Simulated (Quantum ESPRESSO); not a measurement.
# SrCl2 (Fm-3m): how dense a q mesh, part 3 of 4

Aim: what coarser q meshes make of the phonon bands of SrCl2 (Fm-3m).

Quantum ESPRESSO 7.5; DFT LDA, scalar-relativistic, plane waves, GBRV ultrasoft pseudopotentials.

So far, highest frequency (cm⁻¹): step 7 (interpolated phonon bands) 236. The relaxed cell has a = 6.799 Å (conventional setting).

## Step 9: Zone-centre analysis

A rigid shift of the crystal must cost nothing, but grids and finite bases break this; the acoustic sum rule is imposed before the matrix is diagonalised again. With Born charges the intensities follow, and the static dielectric tensor.

File dynmat.in:

```
&input
   fildyn = 'x.dyn1'
   asr = 'simple'
   fileig = 'dynmat.eig'
   lperm = .true.
/
```

On the command line:

```
$ dynmat.x -in dynmat.in > dynmat.out
```

Numbers of over 12 decimals in the logs are rounded to 6 here.

The log of the run:

```text
[banner, memory and clock lines left out]
Program DYNMAT v.7.5

     Reading Dynamical Matrix from file x.dyn1
     ...Force constants read
     ...epsilon and Z* read
     A direction for q was not specified:TO-LO splitting will be absent

     Polarizability (A^3 units)
     multiply by 0.584406 for Clausius-Mossotti correction
        13.339258   -0.000000   -0.000000
        -0.000000   13.339258    0.000000
         0.000000    0.000000   13.339258

     IR activities are in (D/A)^2/amu units

# mode   [cm-1]    [THz]      IR
    1     -0.00   -0.0000    0.0000
    2      0.00    0.0000    0.0000
    3      0.00    0.0000    0.0000
    4    155.53    4.6628    3.6445
    5    155.53    4.6628    3.6445
    6    155.53    4.6628    3.6445
    7    191.65    5.7456    0.0000
    8    191.65    5.7456    0.0000
    9    191.65    5.7456    0.0000

Electronic dielectric permittivity tensor (relative, adimensional)
         3.133421   -0.000000   -0.000000
        -0.000000    3.133421    0.000000
         0.000000    0.000000    3.133421

 ... with zone-center polar mode contributions
         7.222918   -0.000000   -0.000000
        -0.000000    7.222918   -0.000000
        -0.000000   -0.000000    7.222918

[end of the log left out, with the tail of the file of modes that dynmat.x writes under the same name]
```

Elapsed: 0.45 s, on 1 thread of Arm Neoverse V2, shared host.

Numbers from this step:

```yaml
highest_optical_zone_centre_mode_no_lo_to_term: 191.7 cm⁻¹
lowest_optical_zone_centre_mode: 155.5 cm⁻¹
mean_static_dielectric_constant: 7.223
```

Unit eigenvectors of the mass-weighted matrix after the sum rule; no LO-TO term. Modes at Γ, with each element's share of the kinetic energy:

```
mode  frequency (cm⁻¹)  symmetry  Sr %  Cl %
   1               0.0  acoustic    55    45
   2               0.0  acoustic    55    45
   3               0.0  acoustic    55    45
   4             155.5       T1u    45    55
   5             155.5       T1u    45    55
   6             155.5       T1u    45    55
   7             191.6       T2g     0   100
   8             191.6       T2g     0   100
   9             191.6       T2g     0   100
```

Displacements in mode 5 (155.5 cm⁻¹), the largest set to 1:
```
Sr1 -0.36  0.81  0.14
Cl2  0.45 -1.00 -0.18
Cl3  0.45 -1.00 -0.18
```

Displacements in mode 7 (191.6 cm⁻¹), the largest set to 1:
```
Sr1  0.00  0.00  0.00
Cl2  0.00  0.00  1.00
Cl3  0.00  0.00 -1.00
```

Degenerate modes summed, no LO-TO term. Lines of the infrared spectrum (strongest = 100):

```
position (cm⁻¹)  lines merged  label  IR intensity, relative
            156             3    T1u                     100
            192             3    T2g                     0.0
```

Static dielectric tensor (ions relaxed, fixed cell):

```
7.22 0.00 0.00
0.00 7.22 0.00
0.00 0.00 7.22
```

The rule moves no optical mode by more than 0.2 cm⁻¹.

## Step 10: Modes along a direction of q (1 0 0)

A longitudinal polar mode sets up a macroscopic field that stiffens it; the term hangs on the direction from which q goes to zero.

File dynmat.in:

```
&input
   fildyn = 'x.dyn1'
   asr = 'simple'
   fileig = 'dynmat.eig'
   q(1) = 1.0
   q(2) = 0.0
   q(3) = 0.0
/
```

On the command line:

```
$ dynmat.x -in dynmat.in > dynmat.out
```

The log of the run:

```text
[banner, memory and clock lines left out]
Program DYNMAT v.7.5

     Reading Dynamical Matrix from file x.dyn1
     ...Force constants read
     ...epsilon and Z* read

     Polarizability (A^3 units)
     multiply by 0.584406 for Clausius-Mossotti correction
        13.339258   -0.000000   -0.000000
        -0.000000   13.339258    0.000000
         0.000000    0.000000   13.339258

     IR activities are in (D/A)^2/amu units

# mode   [cm-1]    [THz]      IR
    1     -0.00   -0.0000    0.0000
    2      0.00    0.0000    0.0000
    3      0.00    0.0000    0.0000
    4    155.53    4.6628    3.6445
    5    155.53    4.6628    3.6445
    6    191.65    5.7456    0.0000
    7    191.65    5.7456    0.0000
    8    191.65    5.7456    0.0000
    9    236.14    7.0794    3.6445

[end of the log left out, with the tail of the file of modes that dynmat.x writes under the same name]
```

The job ended after 0.45 s (1 thread).

This step gave:

```yaml
highest_mode_moved_by_the_lo_to_term: 236.1 cm⁻¹
```

Zone-centre frequencies as printed; negative means imaginary. Modes:

```
mode  frequency (cm⁻¹)
   1                 0
   2                 0
   3                 0
   4             155.5
   5             155.5
   6             191.7
   7             191.7
   8             191.7
   9             236.1
```

The field moves one mode, from 156 to 236 cm⁻¹; the others stay.

## Step 11: Phonons on a q mesh, q mesh 1×1×1

Linear response treats each wavevector in the unit cell, with no supercell; the 1×1×1 mesh fixes the range of the force constants to be had.

It starts from a fresh copy of the ground state of step 4.

File ph.in:

```
phonons
&inputph
   prefix = 'x'
   outdir = './tmp'
   fildyn = 'x.dyn'
   tr2_ph = 1.0d-18
   epsil = .true.
   ldisp = .true.
   nq1 = 1
   nq2 = 1
   nq3 = 1
/
```

On the command line:

```
$ OMP_NUM_THREADS=1 mpirun -n 4 ph.x -nk 4 -in ph.in > ph.out
```

The log of the run:

```text
[banners, grids, parts of the stress and lines that vanish by symmetry left out]
[banner, memory and clock lines left out]
Program PHONON v.7.5

[...]
Exchange-correlation= PZ
                           (   1   1   0   0   0   0   0)
[...]
(   1 q-points):
[...]
kinetic-energy cut-off    =      40.0000  Ry
     charge density cut-off    =     240.0000  Ry
     convergence threshold     =      1.0E-18
[...]
Exchange-correlation= PZ
                           (   1   1   0   0   0   0   0)
[...]
q = (   0.0000000   0.0000000   0.0000000 )
     49 Sym.Ops. (with q -> -q+G )
     G cutoff = 1003.5350  (  33319 G-vectors)     FFT grid: ( 45, 45, 45)
     G cutoff =  669.0233  (  18149 G-vectors)  smooth grid: ( 40, 40, 40)
     number of k points=    16
[...]
Mode symmetry, O_h (m-3m)  point group:
[...]
Dielectric constant
[...]
End of electric fields calculation
[...]
Effective charges (d Force / dE) in cartesian axis with asr applied:
           atom    1  Sr    Mean Z*:        2.48808
[...]
atom    2  Cl    Mean Z*:       -1.24404
[...]
atom    3  Cl    Mean Z*:       -1.24404
[...]
Effective charges (d P / du) in cartesian axis
[...]
q = (    0.000000000   0.000000000   0.000000000 )
[...]
freq (    1) =      -0.168868 [THz] =      -5.632826 [cm-1]
     freq (    2) =      -0.168868 [THz] =      -5.632826 [cm-1]
     freq (    3) =      -0.168868 [THz] =      -5.632826 [cm-1]
     freq (    4) =       4.659707 [THz] =     155.431108 [cm-1]
     freq (    5) =       4.659707 [THz] =     155.431108 [cm-1]
     freq (    6) =       4.659707 [THz] =     155.431108 [cm-1]
     freq (    7) =       5.743023 [THz] =     191.566640 [cm-1]
     freq (    8) =       5.743023 [THz] =     191.566640 [cm-1]
     freq (    9) =       5.743023 [THz] =     191.566640 [cm-1]
[...]
Mode symmetry, O_h (m-3m)  point group:
     freq (   1-   3) =         -5.6  [cm-1]   --> T_1u G_15  G_4- I
     freq (   4-   6) =        155.4  [cm-1]   --> T_1u G_15  G_4- I
     freq (   7-   9) =        191.6  [cm-1]   --> T_2g G_25' G_5+ R
```

Elapsed: 1.9 min, on 4 MPI ranks.

Numbers from this step:

* highest optical zone-centre mode (no LO-TO term): 191.6 cm⁻¹
* lowest optical zone-centre mode: 155.4 cm⁻¹
* lowest mode on the q mesh (acoustic ones at the zone centre apart): 155.4 cm⁻¹

Frequencies (cm⁻¹) at each irreducible wavevector; negative means imaginary. Frequencies by wavevector:

```
q (fractions)  star  mode 1  mode 2  mode 3  mode 4  mode 5  mode 6  mode 7  mode 8  mode 9
        0 0 0     1   -5.63   -5.63   -5.63   155.4   155.4   155.4   191.6   191.6   191.6
```

## Step 12: Fourier transform to real space, q mesh 1×1×1

The dynamical matrices of the mesh are Fourier-transformed to force constants in real space, after the long-range dipole part is taken out.

File q2r.in:

```
&input
   fildyn = 'x.dyn'
   zasr = 'simple'
   flfrc = 'x.fc'
/
```

On the command line:

```
$ q2r.x < q2r.in > q2r.out
```

The log of the run:

```text
[banners, grids, parts of the stress and lines that vanish by symmetry left out]
[banner, memory and clock lines left out]
Program Q2R v.7.5

  reading grid info from file x.dyn0

  reading force constants from file x.dyn1
 macroscopic fields = T
   3.13342  -0.00000  -0.00000
  -0.00000   3.13342  -0.00000
[...]
na=            1
[...]
na=            2
[...]
na=            3
[...]
0.00000  -1.24493   0.00000
  -0.00000   0.00000  -1.24493
  alpha Ewald:    4.181396
  nqs=            1
 q=   0.00000000  0.00000000  0.00000000

      q-space grid ok, #points =    1

      fft-check success (sum of imaginary terms < 10^-12)
```

It took 0.45 s on 1 thread.

## Step 13: Interpolated phonon bands, q mesh 1×1×1

From the force constants any wavevector is cheap; points of the mesh come back as solved, but for the sum rule and, in polar crystals, the LO-TO term at Γ; the rest is interpolation.

File matdyn.in:

```
&input
   asr = 'simple'
   flfrc = 'x.fc'
   flfrq = 'x.freq'
   flvec = 'x.modes'
   q_in_band_form = .true.
   q_in_cryst_coord = .true.
/
8
  0.0000000   0.0000000   0.0000000  12  ! GAMMA
  0.0000000   0.5000000   0.5000000  12  ! X
  0.0000000   0.6250000   0.3750000   1  ! U
 -0.3750000   0.3750000   0.0000000  12  ! K
  0.0000000   0.0000000   0.0000000  12  ! GAMMA
  0.0000000   0.5000000   0.0000000  12  ! L
 -0.2500000   0.5000000   0.2500000  12  ! W
  0.0000000   0.5000000   0.5000000   1  ! X
```

On the command line:

```
$ matdyn.x -in matdyn.in > matdyn.out
```

The log of the run:

```text
[banner, memory and clock lines left out]
Program MATDYN v.7.5

 mass for atomic type   1 not given; uses mass from file x.fc
 mass for atomic type   2 not given; uses mass from file x.fc
```

It took 0.46 s on 1 thread.

Matdyn.x, sum rule simple. Phonon branches along the path, in cm⁻¹:

```
    point  branch 1  branch 2  branch 3  branch 4  branch 5  branch 6  branch 7  branch 8  branch 9
        Γ         0         0         0       156       156       192       192       192       236
  halfway        70        70        72       152       152       181       181       181       230
        X       104       104       120       146       146       170       170       170       209
  halfway       104       104       121       148       148       168       168       168       210
        U       103       103       122       153       153       164       164       164       212
jump to K       103       103       120       153       153       153       164       164       221
  halfway        74        74        75       154       154       179       179       179       231
        Γ         0         0         0       156       156       192       192       192       236
  halfway        62        62        63       154       154       182       183       183       233
        L        93        93       104       158       158       161       165       165       227
  halfway        98        98       111       158       158       160       162       162       223
        W       104       104       124       158       158       158       158       158       213
  halfway       104       104       122       149       149       167       167       167       210
        X       104       104       120       146       146       170       170       170       209
```

The phonon branches as a text plot (rows in cm⁻¹):

```
    231 |********             ***********************
    221 |        ***      ****                       *****
    212 |           ******                                *******
    202 |
    192 |****                      ********
    182 |    ****               ***        ***
    172 |        *******      **              ***             ***
    162 |               ******                   *************
    152 |**********     **** ********************          ****
    143 |          *****                                       **
    133 |
    123 |            *****                               ********
    113 |           *     ***                        ****
    103 |         ************                   ****  **********
     93 |        **          **                 *******
     84 |       **             *              **
     74 |      *                *            **
     64 |     *                  *          *
     54 |    *                    *        *
     44 |    *                     *      *
     34 |   *                            *
     25 |  *                        *   *
     15 | *                          **
      5 |*                             *
         Γ           X  U|K            Γ         L        W     X
```

## Step 14: Sums over the zone, q mesh 1×1×1

Sums over the zone need many more wavevectors than were solved, so the interpolation is sampled on a dense mesh.

File matdyn.in:

```
&input
   asr = 'simple'
   flfrc = 'x.fc'
   dos = .true.
   fldos = 'x.dos'
   nk1 = 11
   nk2 = 11
   nk3 = 11
   deltaE = 0.3
/
```

On the command line:

```
$ matdyn.x -in matdyn.in > matdyn.out
```

The log of the run:

```text
[banner, memory and clock lines left out]
Program MATDYN v.7.5

 mass for atomic type   1 not given; uses mass from file x.fc
 mass for atomic type   2 not given; uses mass from file x.fc
```

Run time: 4.9 s. Hardware: 1 thread.

The phonon density of states has structure finer than the step of the table below, so its rows give means over 10 cm⁻¹, whole bins alone (the curve runs from 0 to 236 cm⁻¹). Peaks (cm⁻¹: height): total 102.0: 0.142, 154.5: 0.425, 165.0: 0.174, 226.5: 0.0705; Cl 154.5: 0.340, 165.0: 0.169, 225.0: 0.0489; Sr 102.0: 0.132, 154.5: 0.0847, 228.0: 0.0243.

Tetrahedra. Phonon density of states against wavenumber; means over each step; values in 1/cm⁻¹/cell:

```
wavenumber (cm⁻¹)    total       Cl       Sr
               10   1.2e-4   5.3e-5   6.5e-5
               20   5.6e-4   2.4e-4   3.1e-4
               30  0.00235  0.00101  0.00134
               40  0.00453  0.00188  0.00264
               50  0.00774  0.00308  0.00466
               60   0.0126  0.00469  0.00791
               70   0.0198  0.00664   0.0131
               80   0.0327  0.00928   0.0235
               90   0.0673   0.0131   0.0543
              100    0.106   0.0110   0.0951
              110   0.0230  0.00687   0.0161
              120   0.0226  0.00566   0.0169
              130   4.7e-4   9.6e-5   3.7e-4
              140   2.1e-5   2.1e-5   5.0e-7
              150    0.140    0.118   0.0222
              160    0.162    0.153  0.00937
              170    0.125    0.124  0.00157
              180   0.0599   0.0598   7.4e-5
              190   0.0145   0.0145   5.0e-7
              200        0        0        0
              210   5.6e-4   4.4e-4   1.2e-4
              220   0.0483   0.0361   0.0122
              230   0.0497   0.0318   0.0179
```

## Step 15: Side by side: q mesh 2x2x2 and q mesh 1x1x1

Numbers from this step:

```yaml
root_mean_square_difference_on_the_path: 19.8 cm⁻¹
largest_difference_on_the_path: 47.5 cm⁻¹
```

The two runs side by side. Further quantities:

```
                 quantity  q mesh 2x2x2  q mesh 1x1x1
CPU time (s, shared host)          1600           470
```

## Step 16: Phonons on a q mesh, q mesh 3×3×3

Linear response treats each wavevector in the unit cell, with no supercell; the 3×3×3 mesh fixes the range of the force constants to be had.

It starts from a fresh copy of the ground state of step 4.

ph.in, as its differences from that of step 11:

```diff
@@ -8,5 +8,5 @@
    ldisp = .true.
-   nq1 = 1
-   nq2 = 1
-   nq3 = 1
+   nq1 = 3
+   nq2 = 3
+   nq3 = 3
 /
```

On the command line:

```
$ OMP_NUM_THREADS=1 mpirun -n 4 ph.x -nk 4 -in ph.in > ph.out
```

The log of the run:

```text
[banners, grids, parts of the stress and lines that vanish by symmetry left out]
[banner, memory and clock lines left out]
Program PHONON v.7.5

[...]
Exchange-correlation= PZ
                           (   1   1   0   0   0   0   0)
[...]
(   4 q-points):
[...]
kinetic-energy cut-off    =      40.0000  Ry
     charge density cut-off    =     240.0000  Ry
     convergence threshold     =      1.0E-18
[...]
Exchange-correlation= PZ
                           (   1   1   0   0   0   0   0)
[...]
q = (   0.0000000   0.0000000   0.0000000 )
     49 Sym.Ops. (with q -> -q+G )
     G cutoff = 1003.5350  (  33319 G-vectors)     FFT grid: ( 45, 45, 45)
     G cutoff =  669.0233  (  18149 G-vectors)  smooth grid: ( 40, 40, 40)
     number of k points=    16
[...]
Mode symmetry, O_h (m-3m)  point group:
[...]
Dielectric constant
[...]
End of electric fields calculation
[...]
Convergence has been achieved
[...]
q = (    0.666666667  -0.000000000   0.666666667 )
[...]
freq (    2) =       2.842880 [THz] =      94.828267 [cm-1]
     freq (    3) =       3.504940 [THz] =     116.912204 [cm-1]
     freq (    4) =       3.833419 [THz] =     127.869109 [cm-1]
     freq (    5) =       4.250052 [THz] =     141.766477 [cm-1]
     freq (    6) =       4.405722 [THz] =     146.959061 [cm-1]
     freq (    7) =       5.695784 [THz] =     189.990916 [cm-1]
     freq (    8) =       5.756966 [THz] =     192.031719 [cm-1]
     freq (    9) =       6.339119 [THz] =     211.450260 [cm-1]
[...]
Mode symmetry, C_2v (mm2)  point group:
     freq (   1-   1) =         79.6  [cm-1]   --> B_1  D_3  S_3
     freq (   2-   2) =         94.8  [cm-1]   --> B_2  D_4  S_4
     freq (   3-   3) =        116.9  [cm-1]   --> A_1  D_1  S_1
     freq (   4-   4) =        127.9  [cm-1]   --> B_2  D_4  S_4
     freq (   5-   5) =        141.8  [cm-1]   --> A_2  D_2  S_2
     freq (   6-   6) =        147.0  [cm-1]   --> B_2  D_4  S_4
     freq (   7-   7) =        190.0  [cm-1]   --> B_1  D_3  S_3
     freq (   8-   8) =        192.0  [cm-1]   --> A_1  D_1  S_1
     freq (   9-   9) =        211.5  [cm-1]   --> A_1  D_1  S_1
```

The job ended after 16 min (4 MPI ranks; 65 min of CPU time).

Read from the output:

```
lowest mode on the q mesh (acoustic ones at the zone centre apart) : 59.98 cm⁻¹
```

Frequencies (cm⁻¹) at each irreducible wavevector; negative means imaginary. Frequencies by wavevector:

```
   q (fractions)  star  mode 1  mode 2  mode 3  mode 4  mode 5  mode 6  mode 7  mode 8  mode 9
           0 0 0     1   -5.63   -5.63   -5.63   155.4   155.4   155.4   191.6   191.6   191.6
      0 0 0.3333     8   59.98   59.98   110.6   161.3   161.3     177   181.3   181.3   206.1
 0 0.3333 0.3333     6   62.88   62.88   129.6   131.9   131.9     135   198.7   198.7   223.9
0 0.3333 -0.3333    12   79.56   94.83   116.9   127.9   141.8     147     190     192   211.4
```

## Step 17: Fourier transform to real space, q mesh 3×3×3

The dynamical matrices of the mesh are Fourier-transformed to force constants in real space, after the long-range dipole part is taken out.

q2r.in is that of step 12.

On the command line:

```
$ q2r.x < q2r.in > q2r.out
```

The log of the run:

```text
[banners, grids, parts of the stress and lines that vanish by symmetry left out]
[banner, memory and clock lines left out]
Program Q2R v.7.5

  reading grid info from file x.dyn0

  reading force constants from file x.dyn1
 macroscopic fields = T
   3.13342  -0.00000  -0.00000
  -0.00000   3.13342   0.00000
[...]
na=            1
[...]
na=            2
[...]
na=            3
[...]
-0.00000  -1.24493   0.00000
  -0.00000   0.00000  -1.24493
  alpha Ewald:    4.181396
  nqs=            1
 q=   0.00000000  0.00000000  0.00000000
  reading force constants from file x.dyn2
  alpha Ewald:    4.181396
  nqs=            8
 q=  -0.33333333  0.33333333 -0.33333333
[...]
reading force constants from file x.dyn3
  alpha Ewald:    4.181396
  nqs=            6
[...]
reading force constants from file x.dyn4
  alpha Ewald:    4.181396
  nqs=           12
[...]
q=   0.00000000  0.66666667 -0.66666667
 q=   0.00000000 -0.66666667 -0.66666667

      q-space grid ok, #points =   27

      fft-check success (sum of imaginary terms < 10^-12)
```

Wall time 0.48 s (1 thread).

(Part 3 of 4 ends here.)

[Host names and launcher messages were left out of these logs when they were recorded.]

[Logs are printed without paths, hosts, clocks, repeated set-up lines and the standing remarks that a program may print on its own settings, such as how far it seeks lower states.]

[Hosts, paths, dates, database ids (printed as entryN), source tags and the programs' standing remarks are cut or masked in the printed files.]
